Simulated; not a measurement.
**O_i (void) (−2) in a 54-atom cell of AlN (F-43m)**

How does the lattice of AlN (F-43m) respond to O_i (void) at charge −2, and which states lie at the filling edge? The model is a cell of 54 host atoms with 1 O put in.

Calculated with an electronic-structure code; plane-wave PAW DFT, r2SCAN; relaxation and single points of a defect supercell at fixed charge in a uniform background.

### 1. The structure

The cell holds 55 atoms: 27 Al, 27 N and 1 O. Cell: a = 9.269 Å, b = 9.269 Å, c = 9.269 Å, α = 60.0°, β = 60.0°, γ = 60.0°. It derives from AlN (space group F-43m). Nearest the centre at fractional (0.167, 0.833, 0.833): O55 at 0.00 Å, N18 at 1.89 Å, N36 at 1.89 Å, N14 at 1.89 Å, N6 at 1.89 Å, Al35 at 2.18 Å, Al31 at 2.18 Å, Al23 at 2.18 Å. The cell carries charge −2.

Coordinates:

```xyz
55
Lattice="0.0000 6.5542 6.5542 6.5542 0.0000 6.5542 6.5542 6.5542 0.0000" Properties=species:S:1:pos:R:3 pbc="T T T"
Al    0.0000    0.0000    0.0000
N     1.0924    1.0924    1.0924
Al    2.1847    2.1847    0.0000
N     3.2771    3.2771    1.0924
Al    4.3695    4.3695    0.0000
N     5.4618    5.4618    1.0924
Al    2.1847    0.0000    2.1847
N     3.2771    1.0924    3.2771
Al    4.3695    2.1847    2.1847
N     5.4618    3.2771    3.2771
Al    6.5542    4.3695    2.1847
N     7.6466    5.4618    3.2771
Al    4.3695    0.0000    4.3695
N     5.4618    1.0924    5.4618
Al    6.5542    2.1847    4.3695
N     7.6466    3.2771    5.4618
Al    8.7389    4.3695    4.3695
N     9.8313    5.4618    5.4618
Al    0.0000    2.1847    2.1847
N     1.0924    3.2771    3.2771
Al    2.1847    4.3695    2.1847
N     3.2771    5.4618    3.2771
Al    4.3695    6.5542    2.1847
N     5.4618    7.6466    3.2771
Al    2.1847    2.1847    4.3695
N     3.2771    3.2771    5.4618
Al    4.3695    4.3695    4.3695
N     5.4618    5.4618    5.4618
Al    6.5542    6.5542    4.3695
N     7.6466    7.6466    5.4618
Al    4.3695    2.1847    6.5542
N     5.4618    3.2771    7.6466
Al    6.5542    4.3695    6.5542
N     7.6466    5.4618    7.6466
Al    8.7389    6.5542    6.5542
N     9.8313    7.6466    7.6466
Al    0.0000    4.3695    4.3695
N     1.0924    5.4618    5.4618
Al    2.1847    6.5542    4.3695
N     3.2771    7.6466    5.4618
Al    4.3695    8.7389    4.3695
N     5.4618    9.8313    5.4618
Al    2.1847    4.3695    6.5542
N     3.2771    5.4618    7.6466
Al    4.3695    6.5542    6.5542
N     5.4618    7.6466    7.6466
Al    6.5542    8.7389    6.5542
N     7.6466    9.8313    7.6466
Al    4.3695    4.3695    8.7389
N     5.4618    5.4618    9.8313
Al    6.5542    6.5542    8.7389
N     7.6466    7.6466    9.8313
Al    8.7389    8.7389    8.7389
N     9.8313    9.8313    9.8313
O    10.9236    6.5542    6.5542
```

The host's dielectric constants go in as inputs: 4.64 for the electrons alone, 8.51 with the ions, computed on the host (DFPT, PBEsol, on the r2SCAN cell), and a cell off the functional's own equilibrium shifts the ionic part.

The cell's shortest repeat is 9.3 Å.

### 2. Geometry, r2SCAN

Random displacements of about 0.05 Å break the site symmetry at the start, so that the relaxation can reach a distorted minimum if there is one. Forces are taken at one point at (¼, ¼, ¼). The cell holds 2 electrons more than the neutral one, with a uniform background that keeps it neutral on the whole.

Contents of qm2.relax/input.yaml:

```yaml
crystal:
  lattice:
    - [0.0, 2.18472995, 2.18472995]
    - [2.18472995, 0.0, 2.18472995]
    - [2.18472995, 2.18472995, 0.0]
  atoms:
    - { symbol: Al, position: [0.0, 0.0, 0.0] }
    - { symbol: "N", position: [0.25, 0.25, 0.25] }
  supercell: [3, 3, 3]
  defects:
    - { interstitial: { symbol: O, position: [0.166667, 0.833333, 0.833333] } }
total_charge: -2
basis:
  ecutwfc: 500
  xc_grid: 2
hamiltonian:
  xc: r2scan
  pseudopotentials: { kind: paw, paw: { folder: soft_1 } }
kpoints:
  mp_grid: { grid: [1, 1, 1], shift: [0.25, 0.25, 0.25] }
scf:
  occupations: { method: fixed }
  max_iter: 80
output:
  forces: true
  charged_corrections: { epsilon: 4.64, static_epsilon: 8.51 }
relax:
  f_tol: 0.02
  max_steps: 80
  random_displacement: { amplitude: 0.05, seed: 4715 }
checkpoint:
  write: "../qm2.relax.run"
  compress: false
  write_wavefunctions: true
  write_every: 100000
```

Command:

```
$ dft run input.yaml --threads 4 --pin off --max-ram 7536MiB --backend cpu --events-out ev --progress --plain --runs-dir out
```

Numbers of over 12 decimals in the logs are rounded to 6 here.

The program printed:

```text
[... repeated set-up lines and file paths are left out, and long positions are rounded to six places ...]
Engine: dft, aarch64-unknown-linux-gnu
Pseudopotentials: kind: paw
Pseudopotential: Al, paw, valence charge 3, recommended cutoff 500 eV (meta_gga), soft_1/Al.paw
Pseudopotential: N, paw, valence charge 5, recommended cutoff 500 eV (meta_gga), soft_1/N.paw
Pseudopotential: O, paw, valence charge 6, recommended cutoff 500 eV (meta_gga), soft_1/O.paw
Functional definition: r2SCAN
  parameter k0 = 0.174
  parameter k1 = 0.065
  parameter a1 = 4.9479
  exchange = r2scan_x(k0 = k0, k1 = k1, a1 = a1)
  correlation = r2scan_c
Crystal: 55 atoms, lattice volume = 563.102 Å³
Basis set: ecut = 500 eV, 14331 PW (Γ), exchange–correlation on 144×144×144 points (8 copies of the dense FFT grid, shifted against one another)
Bands: 167, of which v1, the nominal top of the filled ones, is band 112 counted from 1 (111 counted from 0)
Symmetry: 1 space group operations
k-points: 1
Non-local potential: Al, projectors of the file, l = 0: 2, l = 1: 2, l = 2: 1
Non-local potential: N, projectors of the file, l = 0: 2, l = 1: 2, l = 2: 1
Non-local potential: O, projectors of the file, l = 0: 2, l = 1: 2, l = 2: 1
PAW form: soft (Blöchl's): semilocal exchange-correlation on the pseudo side does not see the compensation charge
PAW frozen core: Al, regenerated for the run's functional (the file was generated under x = pbe(κ = 0.804, μ = 0.219515), c = pbe(β = 0.066725))
PAW frozen core: N, regenerated for the run's functional (the file was generated under x = pbe(κ = 0.804, μ = 0.219515), c = pbe(β = 0.066725))
PAW frozen core: O, regenerated for the run's functional (the file was generated under x = pbe(κ = 0.804, μ = 0.219515), c = pbe(β = 0.066725))
PAW one-centre angular grid: Al, 302 points (default); XC on 160 Gauss nodes
PAW one-centre angular grid: N, 302 points (default); XC on 160 Gauss nodes
PAW one-centre angular grid: O, 302 points (default); XC on 160 Gauss nodes
Initial density: superposition of atomic densities (chi_scale 0.1, normalization cell, long waves kept (reshape's long-wave potential 0.33 eV rms))
Initial wavefunctions: pseudopotential atomic-orbital guess
Functional: x = r2scan, c = r2scan; τ floored in thin density (d = 2e-4 eV/Å³)
SCF iter   1: F=—  HF=-25625.431507 eV  |F-HF|=—  |Δ(HF+E_count)|=         —  Δρ=1.29e-1  dr2=1.17e2  dr2_τ=1.43e1  ethr=3.10e-3  ⟨swp⟩=5.0  Hψ=541  notcnv=0  defer=52
preconditioner: auto → Resta (q_TF=auto, 2.340 Å⁻¹)  ε∞=3.4  [insulator: Δε(μ)=0.192 eV  Ē_g=15.145 eV  n_scr=112 (ndim 8)  ℏωp=23.4 eV  f_vac=0.000  ε∞_Penn≈3.4]
SCF iter   2: F=—  HF=-25599.693258 eV  |F-HF|=—  |Δ(HF+E_count)|=    2.57e1  Δρ=5.52e-2  dr2=1.35e1  dr2_τ=2.91e0  ethr=3.10e-3  ⟨swp⟩=3.0  Hψ=298  notcnv=0  defer=51
SCF iter   3: F=—  HF=-25602.120621 eV  |F-HF|=—  |Δ(HF+E_count)|=    2.43e0  Δρ=4.90e-2  dr2=1.77e1  dr2_τ=1.31e0  ethr=3.10e-3  ⟨swp⟩=3.0  Hψ=298  notcnv=0  defer=51
SCF iter   4: F=—  HF=-25601.720948 eV  |F-HF|=—  |Δ(HF+E_count)|=   4.00e-1  Δρ=2.77e-2  dr2=4.56e0  dr2_τ=3.13e-1  ethr=3.10e-3  ⟨swp⟩=2.0  Hψ=291  notcnv=0  defer=51
SCF iter   5: F=—  HF=-25601.496191 eV  |F-HF|=—  |Δ(HF+E_count)|=   2.25e-1  Δρ=1.24e-2  dr2=1.19e0  dr2_τ=2.65e-2  ethr=2.03e-3  ⟨swp⟩=2.0  Hψ=181  notcnv=0  defer=52
SCF iter   6: F=—  HF=-25601.393502 eV  |F-HF|=—  |Δ(HF+E_count)|=   1.03e-1  Δρ=2.63e-3  dr2=8.86e-2  dr2_τ=1.33e-3  ethr=5.30e-4  ⟨swp⟩=2.0  Hψ=164  notcnv=0  defer=53
SCF iter   7: F=—  HF=-25601.388916 eV  |F-HF|=—  |Δ(HF+E_count)|=   4.59e-3  Δρ=9.46e-4  dr2=8.62e-3  dr2_τ=4.71e-4  ethr=3.95e-5  ⟨swp⟩=2.0  Hψ=183  notcnv=0  defer=53
SCF iter   8: F=—  HF=-25601.388019 eV  |F-HF|=—  |Δ(HF+E_count)|=   8.96e-4  Δρ=1.91e-4  dr2=2.67e-4  dr2_τ=6.18e-6  ethr=3.85e-6  ⟨swp⟩=2.0  Hψ=164  notcnv=0  defer=53
SCF iter   9: F=—  HF=-25601.388045 eV  |F-HF|=—  |Δ(HF+E_count)|=   2.55e-5  Δρ=6.99e-5  dr2=4.08e-5  dr2_τ=3.49e-6  ethr=1.19e-7  ⟨swp⟩=2.0  Hψ=201  notcnv=0  defer=53
SCF iter  10: F=-25601.388040 eV  HF=-25601.388041 eV  |F-HF|=1.74e-6  |Δ(HF+E_count)|=   3.18e-6  Δρ=2.02e-5  dr2=3.13e-6  dr2_τ=2.06e-7  ethr=4.46e-9  ⟨swp⟩=4.0  Hψ=398  notcnv=0
SCF 1 converged in 10 iterations: F = -25601.388040 eV  dr2 = 3.13e-6
  greatest PAW one-centre occupation: 0.910 electrons in one spin orbital (limit 2), on the O atom at site 54 (counted from 0), in its partial waves of l = 0
relax step   1: F+E_penalty+E_count = -25601.38803971 eV  Δ(F+E_penalty+E_count) = +0.000e0 eV  max|allowed force component| = 6.350e0 eV/Å  Δτ_max = 0.0000 Å  (10 SCF iters, dr2 threshold 1.00e-5 eV, accepted)
[... the SCF cycles and remarks between the steps are left out from here to the last step ...]
relax step   2: F+E_penalty+E_count = -25607.08516979 eV  Δ(F+E_penalty+E_count) = -5.697e0 eV  max|allowed force component| = 3.656e0 eV/Å  Δτ_max = 0.1907 Å  (7 SCF iters, dr2 threshold 1.00e-4 eV, accepted)
relax step   3: F+E_penalty+E_count = -25608.17856532 eV  Δ(F+E_penalty+E_count) = -1.093e0 eV  max|allowed force component| = 2.457e0 eV/Å  Δτ_max = 0.1949 Å  (6 SCF iters, dr2 threshold 1.00e-4 eV, accepted)
relax step   4: F+E_penalty+E_count = -25608.39054214 eV  Δ(F+E_penalty+E_count) = -2.120e-1 eV  max|allowed force component| = 9.614e-1 eV/Å  Δτ_max = 0.0775 Å  (5 SCF iters, dr2 threshold 1.00e-4 eV, accepted)
relax step   5: F+E_penalty+E_count = -25608.47586929 eV  Δ(F+E_penalty+E_count) = -8.533e-2 eV  max|allowed force component| = 1.037e0 eV/Å  Δτ_max = 0.1751 Å  (6 SCF iters, dr2 threshold 1.00e-4 eV, accepted)
relax step   6: F+E_penalty+E_count = -25608.80625109 eV  Δ(F+E_penalty+E_count) = -3.304e-1 eV  max|allowed force component| = 8.973e-1 eV/Å  Δτ_max = 0.2000 Å  (6 SCF iters, dr2 threshold 1.00e-4 eV, accepted)
relax step   7: F+E_penalty+E_count = -25609.18086492 eV  Δ(F+E_penalty+E_count) = -3.746e-1 eV  max|allowed force component| = 1.245e0 eV/Å  Δτ_max = 0.1951 Å  (6 SCF iters, dr2 threshold 1.00e-4 eV, accepted)
relax step   8: F+E_penalty+E_count = -25609.66299172 eV  Δ(F+E_penalty+E_count) = -4.821e-1 eV  max|allowed force component| = 1.480e0 eV/Å  Δτ_max = 0.1950 Å  (6 SCF iters, dr2 threshold 1.00e-4 eV, accepted)
relax step   9: F+E_penalty+E_count = -25610.20903510 eV  Δ(F+E_penalty+E_count) = -5.460e-1 eV  max|allowed force component| = 1.630e0 eV/Å  Δτ_max = 0.2000 Å  (6 SCF iters, dr2 threshold 1.00e-4 eV, accepted)
relax step  10: F+E_penalty+E_count = -25610.77030377 eV  Δ(F+E_penalty+E_count) = -5.613e-1 eV  max|allowed force component| = 1.612e0 eV/Å  Δτ_max = 0.1964 Å  (6 SCF iters, dr2 threshold 1.00e-4 eV, accepted)
relax step  11: F+E_penalty+E_count = -25611.56130362 eV  Δ(F+E_penalty+E_count) = -7.910e-1 eV  max|allowed force component| = 1.301e0 eV/Å  Δτ_max = 0.1952 Å  (6 SCF iters, dr2 threshold 1.00e-4 eV, accepted)
relax step  12: F+E_penalty+E_count = -25612.29228765 eV  Δ(F+E_penalty+E_count) = -7.310e-1 eV  max|allowed force component| = 9.807e-1 eV/Å  Δτ_max = 0.2000 Å  (6 SCF iters, dr2 threshold 1.00e-4 eV, accepted)
relax step  13: F+E_penalty+E_count = -25612.79761632 eV  Δ(F+E_penalty+E_count) = -5.053e-1 eV  max|allowed force component| = 1.552e-1 eV/Å  Δτ_max = 0.2000 Å  (6 SCF iters, dr2 threshold 1.00e-4 eV, accepted)
relax step  14: F+E_penalty+E_count = -25612.76050627 eV  Δ(F+E_penalty+E_count) = +3.711e-2 eV  max|allowed force component| = 2.703e-1 eV/Å  Δτ_max = 0.0122 Å  (6 SCF iters, dr2 threshold 1.51e-6 eV, rejected (line search))
relax step  15: F+E_penalty+E_count = -25612.80337336 eV  Δ(F+E_penalty+E_count) = -5.757e-3 eV  max|allowed force component| = 8.180e-2 eV/Å  Δτ_max = 0.0060 Å  (6 SCF iters, accepted)
relax step  16: F+E_penalty+E_count = -25612.80942365 eV  Δ(F+E_penalty+E_count) = -6.050e-3 eV  max|allowed force component| = 3.270e-2 eV/Å  Δτ_max = 0.0242 Å  (6 SCF iters, dr2 threshold 4.18e-7 eV, accepted)
relax step  17: F+E_penalty+E_count = -25612.80964495 eV  Δ(F+E_penalty+E_count) = -2.213e-4 eV  max|allowed force component| = 2.365e-2 eV/Å  Δτ_max = 0.0043 Å  (5 SCF iters, accepted)
SCF iter   1: F=—  HF=-25612.810035 eV  |F-HF|=—  |Δ(HF+E_count)|=         —  Δρ=1.20e-4  dr2=1.13e-4  dr2_τ=3.37e-4  ethr=4.31e-7  ⟨swp⟩=4.0  Hψ=333  notcnv=0  defer=52
SCF iter   2: F=—  HF=-25612.810046 eV  |F-HF|=—  |Δ(HF+E_count)|=   1.10e-5  Δρ=5.93e-5  dr2=2.47e-5  dr2_τ=6.10e-7  ethr=5.04e-8  ⟨swp⟩=3.0  Hψ=288  notcnv=0  defer=51
SCF iter   3: F=—  HF=-25612.809778 eV  |F-HF|=—  |Δ(HF+E_count)|=   2.68e-4  Δρ=1.70e-5  dr2=1.27e-6  dr2_τ=3.21e-7  ethr=1.10e-8  ⟨swp⟩=2.0  Hψ=228  notcnv=0  defer=51
SCF iter   4: F=—  HF=-25612.809778 eV  |F-HF|=—  |Δ(HF+E_count)|=   3.48e-8  Δρ=5.56e-6  dr2=1.38e-7  dr2_τ=9.59e-9  ethr=5.68e-10  ⟨swp⟩=2.0  Hψ=223  notcnv=0  defer=51
SCF iter   5: F=-25612.809778 eV  HF=-25612.809778 eV  |F-HF|=3.76e-9  |Δ(HF+E_count)|=   3.82e-8  Δρ=1.40e-6  dr2=1.14e-8  dr2_τ=1.34e-9  ethr=4.46e-11  ⟨swp⟩=3.0  Hψ=395  notcnv=0
SCF 18 converged in 5 iterations: F = -25612.809778 eV  dr2 = 1.14e-8
relax step  18: F+E_penalty+E_count = -25612.80977829 eV  Δ(F+E_penalty+E_count) = -1.333e-4 eV  max|allowed force component| = 5.288e-3 eV/Å  Δτ_max = 0.0016 Å  (5 SCF iters, accepted)
NSCF: frozen V_eff on 1 k-points
the band table was solved once a step of the walk had ended and its energy, with any forces and stress, was formed, with the checks that follow a solve (962 applications of the Hamiltonian). They found nothing against the state; [...]
iter 1 solved again at ethr=5.05e-12 eV; its pass at ethr=3.10e-3 eV (dr2=1.13e-8 eV) is discarded
SCF iter   1: F=—  HF=-25612.809778 eV  |F-HF|=—  |Δ(HF+E_count)|=         —  Δρ=1.40e-6  dr2=1.13e-8  dr2_τ=1.33e-9  ethr=5.05e-12  ⟨swp⟩=1.0  Hψ=467  notcnv=0
SCF iter   2: F=-25612.809778 eV  HF=-25612.809778 eV  |F-HF|=2.84e-10  |Δ(HF+E_count)|=  6.98e-10  Δρ=6.14e-7  dr2=2.34e-9  dr2_τ=1.96e-10  ethr=5.05e-12  ⟨swp⟩=3.0  Hψ=368  notcnv=0
SCF 19 converged in 2 iterations: F = -25612.809778 eV  dr2 = 2.34e-9
NSCF: frozen V_eff on 1 k-points
the band table was solved once a step of the walk had ended and its energy, with any forces and stress, was formed, with the checks that follow a solve (654 applications of the Hamiltonian). They found nothing against the state; [...]
SCF converged after 2 iterations
Free energy (F): -25612.809778 eV
Harris-Foulkes:  -25612.809778 eV  (|F-HF|=2.84e-10)
Internal energy: -25612.809778 eV  (E = F + TS)
E sigma→0 (E₀):  -25612.809778 eV
Fermi energy:    7.625619 eV
--- Per-component energies (eV) ---
  E_band       = 353.350523
  E_kinetic    = 4491.899475
  E_local      = -6176.158309  (includes V_loc(G=0)·N_el)
  E_nonlocal   = 1235.363850
  E_hartree    = 2331.268178
  E_xc         = -2696.799245
  E_vxc        = -3320.817615  (∫ρ·V_xc dr)
  E_paw        = -16506.147235  (= ΣΔE_a)
  E_vpaw       = -717.306288  (= ΣTr[D̂ρ^β])
  E_aug_tail   = 0.000238  (compensation charges beyond the density's cutoff)
  E_vtau       = 177.832793  (kinetic-family band-sum trace: ∫τ·v_τ [+ j·A + Jᵃ·Aᵃ] dr)
  E_ewald      = -8289.783620
  E_core_change = -2.453109  (= ΣΔE_core)
  E_smearing   = -0.000000  (= −TS)
  E_closure    = 0.000000  (closes the sum)
  E_deformation_potential = -34.746377  (in the stress; not in F)
  Σ components = -25612.809778   (vs F -25612.809778, Δ=0.00e0)
--- Forces (eV/Å), atoms counted from 1 ---
  atom   1  Al     0.00354831     0.00127018     0.00073866
  atom   2  N     -0.00372062     0.00004402    -0.00057568
  [... 2 atoms left out ...]
  atom   5  Al     0.00054740    -0.00426880    -0.00123113
  atom   6  N      0.00278458    -0.00404105     0.00137668
  [... 6 atoms left out ...]
  atom  13  Al    -0.00020233    -0.00060896    -0.00603298
  atom  14  N      0.00307519     0.00201648    -0.00467482
  [... 3 atoms left out ...]
  atom  18  N     -0.00254905    -0.00247054    -0.00365955
  [... 4 atoms left out ...]
  atom  23  Al     0.00191044     0.00102722     0.00227247
  [... 7 atoms left out ...]
  atom  31  Al     0.00160959     0.00293069     0.00013325
  [... 3 atoms left out ...]
  atom  35  Al    -0.00381018     0.00009742    -0.00111101
  atom  36  N     -0.00449904     0.00176489     0.00107484
  [... 18 atoms left out ...]
  atom  55  O      0.00464608     0.00333953     0.00283930
  max |Σ_I F_I| component: 4.02e-2 eV/Å
--- Charged-cell corrections in eV (Makov–Payne, q = -2.000 e, ε = 8.510) ---
  F (periodic)     = -25612.809778  (uncorrected; the corrections below are reported, never added to it)
  E_corr1          = +1.183667  (monopole, q²α_M/2εL)
  F Makov-Payne    = -25611.626111  (F + E_corr1; no measured alignment; for a localised charge, not one spread in a band: unchecked)
  no potential alignment in this run, which stands beside a crystal: run the host's input off dft write-host-input, and read the two finished runs by dft place-levels (neither reads a slab, a wire or a sheet, whose cell leaves a vacuum)
--- Band table (eV) ---
  k-point 0: bands = ["-12.1226", "-8.8035", "-8.0869", "-7.7223", [... 159 left out ...] "18.6994", "18.9306", "18.9306", "19.2272"]
--- Relaxed structure (18 steps of the walk, 17 accepted, 0 SCFs on fresh bases) ---
  F+E_penalty+E_count = -25612.80977829 eV   max|allowed force component| = 5.288e-3 eV/Å
  atoms:
    - { symbol: Al, position: [0.014102, -0.006537, -0.007831] }
    - { symbol: N, position: [0.069619, 0.094948, 0.093680] }
    [... 2 atoms left out ...]
    - { symbol: Al, position: [-0.002476, 0.000410, 0.662159] }
    - { symbol: N, position: [0.069650, 0.095189, 0.734208] }
    [... 6 atoms left out ...]
    - { symbol: Al, position: [-0.002479, 0.663419, -0.000830] }
    - { symbol: N, position: [0.069654, 0.735505, 0.093903] }
    [... 3 atoms left out ...]
    - { symbol: N, position: [0.082730, 0.748629, 0.747382] }
    [... 4 atoms left out ...]
    - { symbol: Al, position: [0.327625, -0.006518, 0.678606] }
    [... 7 atoms left out ...]
    - { symbol: Al, position: [0.327620, 0.679927, -0.007820] }
    [... 3 atoms left out ...]
    - { symbol: Al, position: [0.334512, 0.663419, 0.662157] }
    - { symbol: N, position: [0.429320, 0.735507, 0.734209] }
    [... 18 atoms left out ...]
    - { symbol: O, position: [0.249232, 0.915059, 0.913747] }
```

Wall time 2.2 min (4 threads of Arm Neoverse V1, shared host); peak memory 1.2 GiB.

Step by step:

```csv
step,energy less that of the first step (eV),largest force component (eV/Å)
1,0.0000,6.3503
2,-5.6971,3.6561
3,-6.7905,2.4573
4,-7.0025,0.9614
5,-7.0878,1.0366
6,-7.4182,0.8973
7,-7.7928,1.2451
8,-8.2750,1.4802
9,-8.8210,1.6300
10,-9.3823,1.6124
11,-10.1733,1.3009
12,-10.9042,0.9807
13,-11.4096,0.1552
14,-11.3725,0.2703
15,-11.4153,0.0818
16,-11.4214,0.0327
17,-11.4216,0.0237
18,-11.4217,0.0053
```

Relaxation step 14 was tried and not accepted.

The atoms that moved most (Å, from the sites as typed, ahead of the random displacement, the mean shift of all atoms taken out):

```csv
atom,dx,dy,dz,length
O55,1.071,1.071,1.072,1.855
N36,-0.190,-0.018,-0.017,0.192
N6,-0.018,-0.190,-0.017,0.192
N14,-0.018,-0.017,-0.190,0.191
N24,-0.019,-0.019,0.153,0.155
N32,-0.019,0.152,-0.019,0.155
N2,0.152,-0.019,-0.019,0.154
Al19,-0.088,-0.087,-0.087,0.151
```

The largest force component ends at 0.0053 eV/Å, within the tolerance of 0.02 eV/Å. The energy fell by 11.42 eV, counted from the randomly displaced start.

Neighbours of O55 at the end:

```
atom  distance (Å)
Al19         1.777
 Al1         1.779
Al31         1.780
Al23         1.780
 N36         2.354
  N6         2.354
 N14         2.354
 N24         2.358
 N32         2.358
  N2         2.358
```

(Continued in part 2 of 2.)

[Logs are printed without paths, hosts, clocks, repeated set-up lines and the standing remarks that a program may print on its own settings, such as how far it seeks lower states.]

[Hosts, paths, dates, database ids (printed as entryN), source tags and the programs' standing remarks are cut or masked in the printed files.]

[A defect's name tells the site on which it was built; relaxed atoms can leave that site.]

[For some hosts the program warned that the k-mesh of the response run may be too coarse for force constants and the static dielectric constant; such warnings are not shown here.]
